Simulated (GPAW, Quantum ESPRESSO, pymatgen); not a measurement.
## Ta: relaxed cells against the measured structure

A determination of Ta (doi:10.1016/0036-9748(77)90141-7, 1977; from the Crystallography Open Database) has the symmetry Im-3m by its coordinates and, in the standard setting, a = 3.3026 Å; the temperature isn't stated. Of 1 other database entry left by a screen for date, conditions and known doubts (one for each paper, copies merged, outliers from papers on other subjects dropped), 1 agrees within 0.3 % on the edges; its volume differs by +0.3 %. The database also has entries of this formula in P-42_1m, P-4 and Fm-3m, which weren't examined. The calculations give a static lattice, without the thermal and zero-point expansion that the measured cell holds, so a cell somewhat smaller than measured can be the better one. The base settings aren't converged: a higher cutoff moves the PBE volume by +0.9 %. How near does each level of theory come, and at what cost?

Program: Quantum ESPRESSO 7.5. Level of theory: plane-wave DFT, scalar-relativistic, without spin-orbit coupling; levels PBE, PBEsol, LDA, vdW-DF-cx, rVV10 and PBE-D3(BJ), program as each step says. Results are calculated unless marked as measured.

Report form: the programs' logs are mostly left out.

## 1. The structure

The structure is cubic, space group Im-3m (No. 229). Conventional cell: a = 3.303 Å, b = 3.303 Å, c = 3.303 Å, α = 90.00°, β = 90.00°, γ = 90.00°. Ta has 8 Ta at 2.86 Å nearest.

## 2. PBE, the base run (Quantum ESPRESSO, GBRV 1.5 ultrasoft)

PBE is the base level; it sets the cell against which the other runs are read. The cutoff is 544 eV.

File pw.in:

```
&control
  calculation = 'vc-relax'
  pseudo_dir = './'
  outdir = './tmp'
  disk_io = 'none'
  tstress = .true.
  tprnfor = .true.
  forc_conv_thr = 3.89e-04
  etot_conv_thr = 1.0e-4
  nstep = 60
/
&system
  ibrav = 0
  nat = 1
  ntyp = 1
  ecutwfc = 40
  ecutrho = 240
  occupations = 'smearing'
  smearing = 'fd'
  degauss = 0.00367
/
&electrons
  conv_thr = 5.0e-09
  mixing_beta = 0.4
  electron_maxstep = 120
/
&ions
/
&cell
  press_conv_thr = 0.15
/
ATOMIC_SPECIES
  Ta 180.948 ta_pbe_v1.uspp.F.UPF
CELL_PARAMETERS angstrom
  -1.65128000 1.65128000 1.65128000
  1.65128000 -1.65128000 1.65128000
  1.65128000 1.65128000 -1.65128000
ATOMIC_POSITIONS crystal
  Ta 0.00000000 0.00000000 0.00000000
K_POINTS automatic
  14 14 14 0 0 0
```

Started as:

```
$ OMP_NUM_THREADS=1 mpirun -n 4 pw.x -nk 4 -in pw.in > pw.x.log
```

The job ended after 7.8 s (4 MPI ranks of Arm Neoverse V2, shared host; peak memory 0.23 GiB).

Step by step:

| step | energy less that of the first step (eV) | largest force (eV/Å) | volume (Å³) |
| --- | --- | --- | --- |
| 1 | 0.0000 | 0.0000 | 18.01 |
| 2 | -0.0003 | 0.0000 | 18.10 |
| 3 | -0.0003 | 0.0000 | 18.10 |
| 4 | -0.0012 | 0.0000 | 18.10 |

| conventional cell, symmetrised | before | after | change |
| --- | --- | --- | --- |
| a (Å) | 3.303 | 3.308 | +0.2 % |
| b (Å) | 3.303 | 3.308 | +0.2 % |
| c (Å) | 3.303 | 3.308 | +0.2 % |
| volume (Å³/atom) | 18.01 | 18.10 | +0.5 % |

Final coordinates:

```
Ta
1.0
    -1.65391    1.65391    1.65391
     1.65391   -1.65391    1.65391
     1.65391    1.65391   -1.65391
Ta
1
Direct
  0.00000 0.00000 0.00000
```

Quantum ESPRESSO ends a cell relaxation with one calculation on a basis chosen anew, whose energy isn't comparable with those of the walk. The program keeps the symmetry of the start, so no distortion to lower symmetry was tested.

Conventional cell: a = 3.3078 Å (+0.16 %); volume 18.097 Å³ an atom.

PBE: volume error +0.5 %.

## 3. PBEsol

PBEsol was built with lattice constants of solids in mind.

Changes to pw.in since step 2:

```diff
@@ -32,3 +32,3 @@
 ATOMIC_SPECIES
-  Ta 180.948 ta_pbe_v1.uspp.F.UPF
+  Ta 180.948 ta_pbesol_v1.uspp.F.UPF
 CELL_PARAMETERS angstrom
```

Wall time 8.6 s (4 MPI ranks); peak memory 0.23 GiB; 34 s of CPU time.

Conventional cell: a = 3.2725 Å (-0.91 %); volume 17.523 Å³ an atom.

PBEsol: volume error -2.7 %, against +0.5 % for PBE; the edges move by 1.07 % at most.

## 4. LDA

The local density approximation comes next; it usually gives cells that are too small.

Changes to pw.in since step 3:

```diff
@@ -32,3 +32,3 @@
 ATOMIC_SPECIES
-  Ta 180.948 ta_pbesol_v1.uspp.F.UPF
+  Ta 180.948 ta_lda_v1.uspp.F.UPF
 CELL_PARAMETERS angstrom
```

The job ended after 8.8 s (4 MPI ranks; peak memory 0.23 GiB).

Conventional cell: a = 3.2468 Å (-1.69 %); volume 17.113 Å³ an atom.

LDA: volume error -5.0 %, against +0.5 % for PBE; the edges move by 1.85 % at most.

## 5. vdW-DF-cx

vdW-DF-cx is a nonlocal functional that holds dispersion in the density itself; it runs on the PBE potentials.

Changes to pw.in since step 4:

```diff
@@ -20,2 +20,3 @@
   degauss = 0.00367
+  input_dft = 'vdw-df-cx'
 /
@@ -32,3 +33,3 @@
 ATOMIC_SPECIES
-  Ta 180.948 ta_lda_v1.uspp.F.UPF
+  Ta 180.948 ta_pbe_v1.uspp.F.UPF
 CELL_PARAMETERS angstrom
```

The job ended after 23 s (4 MPI ranks; peak memory 0.27 GiB; 92 s of CPU time).

Conventional cell: a = 3.2736 Å (-0.88 %); volume 17.540 Å³ an atom.

vdW-DF-cx: volume error -2.6 %, against +0.5 % for PBE; the edges move by 1.04 % at most.

## 6. PBE, fixed cell

Holding the measured cell shows how hard the functional pushes on it.

Changes to pw.in since step 5:

```diff
@@ -1,3 +1,3 @@
 &control
-  calculation = 'vc-relax'
+  calculation = 'relax'
   pseudo_dir = './'
@@ -20,3 +20,2 @@
   degauss = 0.00367
-  input_dft = 'vdw-df-cx'
 /
@@ -28,5 +27,2 @@
 &ions
-/
-&cell
-  press_conv_thr = 0.15
 /
```

The job ended after 3 s (4 MPI ranks; peak memory 0.22 GiB; 12 s of CPU time).

Fixed cell: the pressure is +1.0 GPa, so this level wants a larger cell.

## 7. rVV10

rVV10 joins a stiff exchange to a nonlocal correlation term; it runs on the PBE potentials.

Changes to pw.in since step 6:

```diff
@@ -1,3 +1,3 @@
 &control
-  calculation = 'relax'
+  calculation = 'vc-relax'
   pseudo_dir = './'
@@ -20,2 +20,3 @@
   degauss = 0.00367
+  input_dft = 'rvv10'
 /
@@ -27,2 +28,5 @@
 &ions
+/
+&cell
+  press_conv_thr = 0.15
 /
```

It took 10 s on 4 MPI ranks; peak memory 0.27 GiB.

Conventional cell: a = 3.3211 Å (+0.56 %); volume 18.315 Å³ an atom.

rVV10: volume error +1.7 %, against +0.5 % for PBE; the edges move by 0.40 % at most.

## 8. LDA (GPAW)

LDA is run once more in GPAW, as an independent check.

An ASE script drives it: GPAW 26.7.0, plane waves to 700 eV, k-mesh 14×14×14, Fermi–Dirac 0.05 eV, symmetry fixed, BFGS on atoms and cell to 0.01 eV/Å.

Started as:

```
$ OMP_NUM_THREADS=1 mpirun -n 4 gpaw python run.py > run.log
```

Conventional cell: a = 3.2549 Å (-1.44 %); volume 17.242 Å³ an atom.

LDA (GPAW): volume error -4.3 %, against -5.0 % for LDA; the edges move by 0.25 % at most; the base run's own cutoff isn't converged, which accounts for much of it.

## 9. PBE-D3(BJ)

Semilocal functionals miss long-range dispersion, so an attractive term is added, which should shrink the cell.

Changes to pw.in since step 7:

```diff
@@ -20,3 +20,5 @@
   degauss = 0.00367
-  input_dft = 'rvv10'
+  vdw_corr = 'dft-d3'
+  dftd3_version = 4
+  dftd3_threebody = .false.
 /
```

Started as:

```
$ OMP_NUM_THREADS=1 mpirun -n 4 pw.x -nk 4 -in pw.in > pw.x.log
```

Run time: 9 s. Hardware: 4 MPI ranks; peak memory 0.26 GiB.

Conventional cell: a = 3.2764 Å (-0.79 %); volume 17.585 Å³ an atom.

PBE-D3(BJ): volume error -2.4 %, against +0.5 % for PBE; the edges move by 0.95 % at most.

## 10. All runs together

| run | Δa (%) | ΔV (%) | wall time |
| --- | --- | --- | --- |
| PBE | +0.16 | +0.5 | 7.8 s |
| PBEsol | -0.91 | -2.7 | 8.6 s |
| LDA | -1.69 | -5.0 | 8.8 s |
| vdW-DF-cx | -0.88 | -2.6 | 23 s |
| rVV10 | +0.56 | +1.7 | 10 s |
| LDA (GPAW) | -1.44 | -4.3 | – |
| PBE-D3(BJ) | -0.79 | -2.4 | 9 s |

Quantum ESPRESSO times are on 4 MPI ranks of Arm Neoverse V2, shared host.

## 11. Results

- measured volume: 18.011 Å³ an atom
- range over the levels shown, base settings: -5.0 to +1.7 %
- a, PBE: 3.3078 Å (measured 3.3026 Å)

What this shows: Among the levels shown here at base settings, second runs of a level in another program or with other potentials apart, nearest the measured volume is PBE (+0.5 %) and furthest LDA (-5.0 %). Thermal and zero-point motion add to the measured volume, from a few tenths of a percent in stiff or open networks to a few percent in soft salts, soft metals and crystals of the lightest elements, and a static lattice lacks it, so the fair target lies somewhat below the measured value, by an amount that wasn't calculated. The other entries differ from the reference by up to 0.3 % in volume. The order among levels that lie close together is therefore not settled, and convergence was looked at for the base level at most. LDA and PBE bracket the measured volume, as they mostly do. Dispersion changes the volume by -2.8 points in PBE-D3(BJ). LDA (GPAW) lands +0.7 points from the LDA run in Quantum ESPRESSO; the base run's own cutoff isn't converged, which accounts for much of it. A further PBE run with a higher cutoff moved an edge by 0.29 % and the volume by +0.9 %, so the base settings aren't converged to better than that, and agreement or rank within it isn't safe. No run shown here has spin-orbit coupling, which can matter for elements this heavy. Among the Quantum ESPRESSO levels shown, wall times run from 7.8 s (PBE) to 23 s (vdW-DF-cx); they depend on the number of relaxation steps and on a shared host as well as on the functional. The series held 11 more runs that this account leaves out, of which 2 used unsound settings on purpose. Further levels at base settings are among them, so «nearest», «furthest» and the ranges hold for the levels shown alone.

[Logs are printed without paths, hosts, clocks, repeated set-up lines and the standing remarks that a program may print on its own settings, such as how far it seeks lower states.]

[Hosts, paths, dates, database ids (printed as entryN), source tags and the programs' standing remarks are cut or masked in the printed files.]

[Quantum ESPRESSO's closing line is left out.]
